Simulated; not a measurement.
# Bands by layer and vacuum level of the (110) face of TiO2 (24-atom slab), part 2 of 3

Aim: the bands that angle-resolved photoemission would see on the (110) face of TiO2 (24-atom slab), and the vacuum level.

From the literature, measured:
- Work function, sputtered TiO2(110) surface, earlier experiment: 5.3 eV (sputtered (reduced) TiO2(110) surface; Literature value for a sputtered, reduced (defective, carrier-doped) surface, not the ideal stoichiometric one). Quoted in “Electrostatic potential measurement at the Pt/TiO2 interface using electron holography”, 2021, arxiv:2104.14774.
- Band energy, valence band maximum relative to vacuum, (110) face: -7.2 eV (ultraviolet photoelectron spectroscopy; single-crystal substrate, roughness 0.3 nm; UPS onset on a substrate crystal; surface termination and cleanliness not specified in passage). “Effect of Single-Crystal TiO2/Perovskite Band Alignment on the Kinetics of Electron Extraction”, 2024, pmc:10895670.

DFT, PBE, plane-wave PAW, scalar-relativistic; PAW set soft_1.

So far, gap on the k-mesh (eV): step 3 (relaxing the atoms) 1.70.

## (4) Bands by layer (continued)

A(k,E), middle over k along the path and E. Zero: valence-band maximum.

Ten even steps from '0' (0.3 eV⁻¹) to '9' (15.1 eV⁻¹), each cell a mean:
```
6667898654443444567788754434455555556
8887667765444468999877765554444445678
3333456678988874222223456665544455433
0000001112344433333322111112233321100
0000000000000000000000000000000000000
0000000000000000000000000000000000000
0000000000000000000000000000000000000
0000001112222222222222111100000000000
2222222222233322333322233222111122222
2334443345556654322233322344444432222
5566555555544456666532333334444566655
6544566786555555555664445556666666666
5555445766655444432357887766688765555
5544455333333344467776544445543454445
4446533333333345555544564454433345544
6654444323456666676776567655677766666
8888765556544444445555788976666667788
6668999643222222234444445688643345566
2221113565433344322222321111345443322
0000000012344433222221000000000000000
0000000000000000000000000000000000000
0000000000000000000000000000000000000
```
Columns: k along the path (Å⁻¹) from 0 to 3.09; rows upwards: E (eV) from -6.86 to 3.22.

Peaks of A(k,E) at the labelled points: for each region the eleven nearest the zero at most, each over 6 % of that point's highest, and the highest may be left out; weight and spread sum the levels within three half widths or 0.3 eV, so near peaks share levels. Peaks of the spectral function, the first 40 of 116 rows:

```tsv
point	weight on	E (eV)	A (1/eV)	weight near the peak	rms spread of levels (eV)
X	total	-5.18	10.07	8	0.233
X	total	-4.68	19.6	14	0.207
X	total	-4.06	32.63	24	0.163
X	total	-2.68	24.69	18	0.25
X	total	-2.2	24.94	18	0.232
X	total	-1.38	18.82	14	0.268
X	total	-0.8	25.43	16	0.15
X	total	2.04	7.213	6	0.195
X	total	2.8	19.4	20	0.281
X	total	3.3	34.23	22	0.138
X	top	-5.2	1.339	0.793	0.23
X	top	-4.02	9.591	7	0.169
X	top	-2.66	6.233	4.727	0.24
X	top	-2.2	5.934	4.287	0.222
X	top	-1.9	4.654	3.585	0.181
X	top	-1.38	5.047	3.505	0.295
X	top	-0.8	10.12	6.36	0.144
X	top	2.04	1.231	0.945	0.22
X	top	3.24	10.14	6.528	0.128
X	middle	-5.18	5.716	5.236	0.228
X	middle	-4.7	13.29	9.678	0.203
X	middle	-4.22	15.33	12.51	0.241
X	middle	-3.6	9.681	5.719	0.187
X	middle	-2.74	11.97	7.149	0.18
X	middle	-2.2	10.59	7.354	0.237
X	middle	-1.56	8.856	8.108	0.232
X	middle	-0.8	4.391	2.633	0.162
X	middle	2.06	4.71	4.076	0.182
X	middle	2.76	13.55	10.93	0.215
Γ	total	-2.62	26.18	16	0.171
Γ	total	-2.08	24.65	18	0.216
Γ	total	-1.72	18.53	20	0.288
Γ	total	-1.34	15.36	16	0.307
Γ	total	-0.86	17.11	10	0.146
Γ	total	-0.3	18.16	14	0.232
Γ	total	-0.08	16.97	12	0.136
Γ	total	1.72	12.18	8	0.194
Γ	total	2.18	26.43	14	0.102
Γ	total	2.82	16.18	16	0.291
Γ	total	3.24	20.62	16	0.259
```

The DOS has structure finer than the step of the table below, so its rows give means over 1 eV, whole bins alone (the curve runs from -20.1 to 3.02 eV). Peaks (eV: height): total -17.0: 24.8, -4.2: 24.4, -2.2: 27.2, -1.0: 20.8; O 2p -4.2: 17.5, -2.1: 23.0, -1.0: 17.8; Ti 3d -17.0: 2.29, -4.2: 6.21, 2.3: 18.2; Ti 4s -18.0: 0.982, -17.5: 1.59, -16.1: 0.361, -5.2: 0.466; Ti 4p* -16.6: 0.485, -15.5: 0.336, -2.2: 0.430, -0.7: 0.255.

* holds the states left over by the projection beside any projected weight of its own. The DOS by E, zero at the valence-band maximum; means over each step; values in states/eV/cell:

```tsv
E (eV)	total	O 2p	Ti 3d	Ti 4s	Ti 4p*	O 2s
-19	0.00125	0	0	4.1e-4	6.7e-6	8.2e-4
-18	4.72	0.0169	0.266	0.738	0.0661	3.63
-17	17.4	0.0591	1.29	0.921	0.303	14.8
-16	8.04	0.0357	0.549	0.263	0.142	7.04
-15	1.83	0.00963	0.0767	0.0299	0.0481	1.66
-14	0	0	0	0	0	0
-13	0	0	0	0	0	0
-12	0	0	0	0	0	0
-11	0	0	0	0	0	0
-10	0	0	0	0	0	0
-9	0	0	0	0	0	0
-8	0	0	0	0	0	0
-7	0	0	0	0	0	0
-6	1.04	0.713	0.255	0.0516	0.00978	0.0107
-5	13.1	9.41	3.12	0.392	0.148	0.0688
-4	20.1	14.5	4.89	0.338	0.197	0.114
-3	17.6	14.0	2.89	0.270	0.244	0.194
-2	22.4	19.1	2.69	0.129	0.341	0.152
-1	16.9	14.9	1.65	0.0681	0.192	0.108
0	4.85	4.50	0.291	0.00805	0.0433	0.0141
1	0.00470	5.3e-4	0.00402	7.6e-5	4.3e-5	2.8e-5
2	11.0	1.04	9.70	0.0842	0.0886	0.0519
```

Simulated valence spectra by photon energy, shown to 13 eV, since a deeper line would dwarf them at some energies; the 100 % can be that line's tail at the edge; this run's widths, added to any smearing of the DOS itself: Gaussian 0.45 eV, Lorentzian 0.05 eV. Intensity against binding energy, zero at the valence-band maximum; values in % of the maximum within 13 eV:

```tsv
binding energy (eV)	21.2 eV	100 eV	600 eV	1486.7 eV	5950 eV
-1.0	0.425	0.433	0.428	0.441	0.473
-0.5	0.995	0.997	0.956	0.951	0.894
0.0	14.3	14.0	13.0	12.5	9.73
0.5	66.5	68.2	61.8	59.8	51.2
1.0	73.2	75.7	70.7	69.3	63.3
1.5	68.6	66.8	66.0	64.6	56.2
2.0	96.0	95.2	94.9	94.2	87.6
2.5	92.7	94.6	94.5	95.6	99.9
3.0	69.6	71.8	73.7	76.0	87.5
3.5	61.5	63.9	66.9	69.5	83.6
4.0	83.9	89.6	90.4	87.9	87.2
4.5	75.0	74.7	81.6	81.2	86.1
5.0	47.9	47.2	53.7	56.0	72.0
5.5	18.0	17.7	21.0	22.8	33.7
6.0	2.41	2.31	2.86	3.21	5.03
6.5	0.435	0.445	0.526	0.603	0.906
7.0	0.268	0.279	0.344	0.418	0.680
7.5	0.190	0.203	0.265	0.345	0.611
8.0	0.144	0.158	0.223	0.310	0.596
8.5	0.114	0.130	0.200	0.297	0.611
9.0	0.0934	0.110	0.188	0.298	0.650
9.5	0.0779	0.0969	0.184	0.311	0.711
10.0	0.0661	0.0879	0.188	0.335	0.797
10.5	0.0569	0.0823	0.199	0.371	0.912
11.0	0.0495	0.0797	0.219	0.423	1.07
11.5	-	0.0801	0.249	0.497	1.28
12.0	-	0.0841	0.293	0.602	1.57
12.5	-	0.0929	0.361	0.756	1.99
```

Maxima picked by a test of local sharpness, so broad peaks and shoulders can be missing; peaks within 0.45 eV of a curve's cut are left out. Valence peaks, by row:

```tsv
photon energy (eV)	binding energy (eV)	height (% of the maximum within 13 eV)	main shell	its share (%)
21.2	4.107	85.49	O 2p	74.62
21.2	2.157	100	O 2p	87.27
21.2	0.807	76.35	O 2p	90.62
100	16.81	68.47	O 2s	86.33
100	15.61	39.38	O 2s	88.67
100	4.057	90.52	O 2p	63.23
100	2.207	100	O 2p	79.28
100	0.807	80.22	O 2p	85.07
600	16.81	402.6	O 2s	96.95
600	15.61	197.6	O 2s	97.49
600	4.107	91.88	O 2p	59.96
600	2.207	100	O 2p	74.79
600	0.857	72.89	O 2p	79.69
1487	16.81	897.2	O 2s	98.03
1487	15.61	426.5	O 2s	98.5
1487	4.107	89.23	O 2p	58.76
1487	2.207	100	O 2p	70.82
1487	0.857	71.26	O 2p	75.73
5950	16.81	2429	O 2s	97.58
5950	15.66	1127	O 2s	98.3
5950	4.207	87.88	O 2p	41.29
5950	2.457	100	O 2p	45.13
5950	0.857	64.9	O 2p	56.33
```

From the valence-band maximum. Planar mean, electrostatic potential against z:

```tsv
z (Å)	planar mean, electrostatic potential (eV)
0	7.35
1	7.35
2	7.35
3	7.35
4	7.35
5	7.35
6	7.34
7	7.04
8	1.34
9	-13.9
10	-1.51
11	0.696
12	-7.65
13	-8.45
14	0.943
15	-2.51
16	-13.5
17	1.01
18	0.530
19	-13.8
20	-0.923
21	6.48
22	7.32
23	7.35
24	7.35
25	7.35
26	7.35
27	7.35
28	7.35
```

The intensity has structure finer than the step of the table below, so its rows give means over 1 eV, whole bins alone (the curve runs from -20.1 to 1.42 eV). Peaks (eV: height): O K -4.2: 75.4, -2.2: 99.9; O K, E along x -4.1: 89.1, -2.3: 110; O K, E along y -4.3: 83.0, -2.1: 88.9; O K, E along z -2.2: 103; Ti L-alpha -16.9: 26.6, -4.2: 99.8.

Shapes are the site's partial DOS without matrix elements, which overweights lines from ligand s bands. Table of intensity by emission energy less the core level's binding energy, zero at the valence-band maximum; means over each step; values in % of the unpolarised maximum:

```tsv
emission energy less the core level's binding energy (eV)	O K	O K, E along x	O K, E along y	O K, E along z	Ti L-alpha
-19	0.0436	0.0416	0.0442	0.0451	0.547
-18	0.137	0.104	0.156	0.152	6.28
-17	0.311	0.229	0.415	0.290	22.1
-16	0.242	0.144	0.234	0.350	11.9
-15	0.124	0.101	0.0831	0.188	3.05
-14	0.0835	0.0836	0.0825	0.0843	0.399
-13	0.0989	0.100	0.0986	0.0979	0.260
-12	0.122	0.124	0.122	0.120	0.239
-11	0.156	0.159	0.156	0.153	0.263
-10	0.208	0.212	0.209	0.204	0.326
-9	0.295	0.299	0.296	0.289	0.449
-8	0.459	0.460	0.464	0.452	0.707
-7	0.879	0.835	0.894	0.908	1.42
-6	6.63	3.33	6.46	10.1	10.1
-5	46.5	45.6	52.9	40.9	60.8
-4	70.6	83.6	68.6	59.6	90.2
-3	72.7	88.4	61.3	68.3	61.6
-2	91.7	96.1	84.7	94.3	52.9
-1	72.5	53.8	76.7	87.1	32.6
0	25.8	15.7	34.9	26.8	8.89
```

Sums over each group's atoms; left-over states aren't shared out by site. Site centres, by row:

```tsv
group	element	shell	occupied states	centre of occupied part (eV)	centre up to the window's top (eV)
layer 1	O	2s	1.754	-15.14	-15.12
layer 1	O	2p	4.688	-1.688	-1.659
layer 2	Ti	4s	0.7829	-11.59	-11.07
layer 2	Ti	3d	4.52	-4.656	-1.542
layer 2	O	2s	3.472	-16.54	-16.46
layer 2	O	2p	9.705	-2.809	-2.644
layer 3	O	2s	1.766	-15.55	-15.51
layer 3	O	2p	4.889	-1.772	-1.687
middle	Ti	4s	1.644	-12.3	-11.6
middle	Ti	3d	8.94	-5.232	-0.8121
middle	O	2s	10.38	-16.62	-16.55
middle	O	2p	29.03	-2.898	-2.686
other layers	O	2s	10.41	-16.41	-16.31
other layers	O	2p	28.92	-2.714	-2.584
other layers	Ti	4s	0.7829	-11.59	-11.07
other layers	Ti	3d	4.52	-4.656	-1.542
```

Recipe: projected DOS times atomic cross section and asymmetry factor (unpolarised light, 54.7° from the beam), occupied states only, Fermi edge at 20 K, a Lorentzian width of 0.05 eV growing by 0 eV per eV of binding energy, and a resolution of 0.45 eV. Each atom is damped by exp[−depth/(λ cos θ)], θ = 0° from the normal, λ from the universal curve. Curves are cut 10 eV under the photon energy, above any shell that the free atom's threshold puts out of reach, or at the lower edge of the window: 11.2 eV at 21.2 eV, 20.1 eV at 100 eV, 20.1 eV at 600 eV, 20.1 eV at 1486.7 eV and 20.1 eV at 5950 eV. A star in tables and legends marks shells that hold the states left over by the projection (0.4 % of the filled ones), a stand-in for orbitals that the files don't project on. Matrix elements of the solid and inelastic losses aren't modelled, nor non-dipole terms, which matter above 3 keV.

How the area divides among the shells (%):

```tsv
shell	21.2 eV	100 eV	600 eV	1486.7 eV	5950 eV
O 2s	0.0	19.4	61.0	78.0	88.9
O 2p	83.4	58.3	26.9	14.5	4.2
Ti 4s	0.0	0.2	1.0	2.2	5.7
Ti 3d	16.5	22.0	10.8	5.0	0.9
```

Regions along c: top from 17.4 to 24.3 Å, middle from 11.3 to 17.0 Å.

The largest force component on a free atom is 0.028 eV/Å, so the atoms are at rest for these settings too. The starting moments died away, so the state found is non-magnetic.

## (5) Z+1 stand-in on atom 1

System of this step: Ti16O31F. The cell holds 48 atoms: 1 F, 31 O and 16 Ti. Its edges and angles: a = 5.915 Å, b = 6.494 Å, c = 28.275 Å, α = 90.0°, β = 90.0°, γ = 90.0°. It derives from TiO2. Regions: L1, 2 atoms (1 F and 1 O); L2, 8 atoms (4 Ti and 4 O); L3, 2 atoms (2 O); mid, 20 atoms (8 Ti and 12 O); rest, 16 atoms (12 O and 4 Ti). Vacuum lies along c.

An atom with a screened core hole acts much like the next element, so total energies with that element on different sites give core-level shifts. The cell is repeated 2×1×1 to part the stand-in from its images.

File input.yaml:

```yaml
crystal:
  lattice:
    - [5.9148, 0.0, 0.0]
    - [0.0, 6.4943515211, 0.0]
    - [0.0, 0.0, 28.2748439231]
  atoms:
    - { symbol: F, position: [0.5, 0.5, 0.7164667009] }
    - { symbol: O, position: [1.0, 0.5, 0.7164667009] }
    - { symbol: Ti, position: [0.25, 0.5, 0.6782372302], spin: -0.6 }
    - { symbol: Ti, position: [0.75, 0.5, 0.6782372302], spin: -0.6 }
    - { symbol: Ti, position: [0.5, 0.0, 0.6693645718], spin: 0.6 }
    - { symbol: Ti, position: [1.0, 0.0, 0.6693645718], spin: 0.6 }
    - { symbol: O, position: [0.25, 0.8137769085, 0.6803885846] }
    - { symbol: O, position: [0.75, 0.8137769085, 0.6803885846] }
[... 36 atom lines left out ...]
    - { symbol: O, position: [0.25, 0.6862230915, 0.3196114154] }
    - { symbol: O, position: [0.75, 0.6862230915, 0.3196114154] }
    - { symbol: O, position: [0.5, 0.0, 0.2835332991] }
    - { symbol: O, position: [1.0, 0.0, 0.2835332991] }
magnetization:
  spin_polarized: true
kpoints:
  mp_grid: { grid: [6, 4, 1] }
scf:
  occupations: { method: fermi_dirac, width: 0.02 }
  n_extra_bands: 20
hamiltonian:
  xc: pbe
  pseudopotentials: { kind: paw, paw: { folder: soft_1 } }
output:
  forces: true
  write_potential: true
  volumetric_format: []
efield:
  axis: 3
  dipole_correction: true
```

The run is started by

```bash
> dft run input.yaml --threads 4 --pin off --max-ram 14336MiB --backend cpu --events-out ev --progress --plain --runs-dir out
```

Run time: 19 min. Hardware: 4 threads of Intel Xeon at 2.50GHz (Skylake/Cascade Lake), shared host; peak memory 6.5 GiB.

This step gave:

| Item | Value |
| --- | --- |
| free energy | -58456.1976 eV |
| energy at zero smearing | -58456.1875 eV |
| smearing term TS | 0.02023 eV |
| Fermi energy | 2.462 eV |
| magnetization | 0.9703 μB |
| absolute magnetization | 1.187 μB |
| symmetry operations | 4 |

The cell carries a net spin moment of 0.97 μB and an absolute one of 1.19 μB.

## (6) Z+1 stand-in on atom 9

System of this step: Ti16O31F. The cell holds 48 atoms: 31 O, 16 Ti and 1 F. Cell: a = 5.915 Å, b = 6.494 Å, c = 28.275 Å, α = 90.0°, β = 90.0°, γ = 90.0°. It derives from TiO2. Regions: L1, 2 atoms (2 O); L2, 8 atoms (4 Ti, 1 F and 3 O); L3, 2 atoms (2 O); mid, 20 atoms (8 Ti and 12 O); rest, 16 atoms (12 O and 4 Ti). Vacuum lies along c.

The same swap on atom 9.

Edit input.yaml of step 5 so:

```diff
@@ -6,3 +6,3 @@
   atoms:
-    - { symbol: F, position: [0.5, 0.5, 0.7164667009] }
+    - { symbol: O, position: [0.5, 0.5, 0.7164667009] }
     - { symbol: O, position: [1.0, 0.5, 0.7164667009] }
@@ -14,3 +14,3 @@
     - { symbol: O, position: [0.75, 0.8137769085, 0.6803885846] }
-    - { symbol: O, position: [0.25, 0.1862230915, 0.6803885846] }
+    - { symbol: F, position: [0.25, 0.1862230915, 0.6803885846] }
     - { symbol: O, position: [0.75, 0.1862230915, 0.6803885846] }
```

Run time: 15 min. Hardware: 4 threads; peak memory 6.5 GiB; 58 min of CPU time.

This step gave:

| Quantity | Value |
| --- | --- |
| free energy | -58455.4893 eV |
| energy at zero smearing | -58455.4836 eV |
| smearing term TS | 0.01151 eV |
| Fermi energy | 2.237 eV |
| magnetization | 0.9699 μB |
| absolute magnetization | 1.163 μB |
| symmetry operations | 2 |

The cell carries a net spin moment of 0.97 μB and an absolute one of 1.16 μB.

## (7) Z+1 stand-in on atom 3

System of this step: Ti15VO32. The cell holds 48 atoms: 32 O, 1 V and 15 Ti. Its edges and angles: a = 5.915 Å, b = 6.494 Å, c = 28.275 Å, α = 90.0°, β = 90.0°, γ = 90.0°. It derives from TiO2. Regions: L1, 2 atoms (2 O); L2, 8 atoms (1 V, 3 Ti and 4 O); L3, 2 atoms (2 O); mid, 20 atoms (8 Ti and 12 O); rest, 16 atoms (12 O and 4 Ti). Vacuum lies along c.

The same swap on atom 3.

Edit input.yaml of step 6 so:

```diff
@@ -8,3 +8,3 @@
     - { symbol: O, position: [1.0, 0.5, 0.7164667009] }
-    - { symbol: Ti, position: [0.25, 0.5, 0.6782372302], spin: -0.6 }
+    - { symbol: V, position: [0.25, 0.5, 0.6782372302], spin: -0.6 }
     - { symbol: Ti, position: [0.75, 0.5, 0.6782372302], spin: -0.6 }
@@ -14,3 +14,3 @@
     - { symbol: O, position: [0.75, 0.8137769085, 0.6803885846] }
-    - { symbol: F, position: [0.25, 0.1862230915, 0.6803885846] }
+    - { symbol: O, position: [0.25, 0.1862230915, 0.6803885846] }
     - { symbol: O, position: [0.75, 0.1862230915, 0.6803885846] }
```

Elapsed: 12 min, on 4 threads; peak memory 6.5 GiB.

This step gave:

```
free energy             : -58625.9298 eV
energy at zero smearing : -58625.9280 eV
smearing term TS        : 0.003711 eV
Fermi energy            : 1.984 eV
gap by band count       : 0.06626 eV
magnetization           : -0.9771 μB
absolute magnetization  : 1.225 μB
symmetry operations     : 4
```

The cell carries a net spin moment of 0.98 μB and an absolute one of 1.23 μB.

## (8) Z+1 stand-in on atom 11

System of this step: Ti16O31F. The cell holds 48 atoms: 31 O, 16 Ti and 1 F. Its edges and angles: a = 5.915 Å, b = 6.494 Å, c = 28.275 Å, α = 90.0°, β = 90.0°, γ = 90.0°. It derives from TiO2. Regions: L1, 2 atoms (2 O); L2, 8 atoms (4 Ti and 4 O); L3, 2 atoms (1 F and 1 O); mid, 20 atoms (8 Ti and 12 O); rest, 16 atoms (12 O and 4 Ti). Vacuum lies along c.

The same swap on atom 11.

Edit input.yaml of step 7 so:

```diff
@@ -8,3 +8,3 @@
     - { symbol: O, position: [1.0, 0.5, 0.7164667009] }
-    - { symbol: V, position: [0.25, 0.5, 0.6782372302], spin: -0.6 }
+    - { symbol: Ti, position: [0.25, 0.5, 0.6782372302], spin: -0.6 }
     - { symbol: Ti, position: [0.75, 0.5, 0.6782372302], spin: -0.6 }
@@ -16,3 +16,3 @@
     - { symbol: O, position: [0.75, 0.1862230915, 0.6803885846] }
-    - { symbol: O, position: [0.5, 0.5, 0.6257174102] }
+    - { symbol: F, position: [0.5, 0.5, 0.6257174102] }
     - { symbol: O, position: [1.0, 0.5, 0.6257174102] }
```

Run time: 17 min. Hardware: 4 threads; peak memory 6.5 GiB; 65 min of CPU time.

Numbers from this step:

```
free energy             : -58456.3426 eV
energy at zero smearing : -58456.3332 eV
smearing term TS        : 0.01877 eV
Fermi energy            : 2.245 eV
magnetization           : 0.5295 μB
absolute magnetization  : 0.9603 μB
```

The cell carries a net spin moment of 0.53 μB and an absolute one of 0.96 μB.

[end of part 2 of 3]

[Logs are printed without paths, hosts, clocks, repeated set-up lines and the standing remarks that a program may print on its own settings, such as how far it seeks lower states.]

[Hosts, paths, dates, database ids (printed as entryN), source tags and the programs' standing remarks are cut or masked in the printed files.]

[Maps of the electrostatic potential energy from the program leave out the sawtooth potential of an applied field or a dipole correction, so their vacuum need not be flat; work functions include it.]
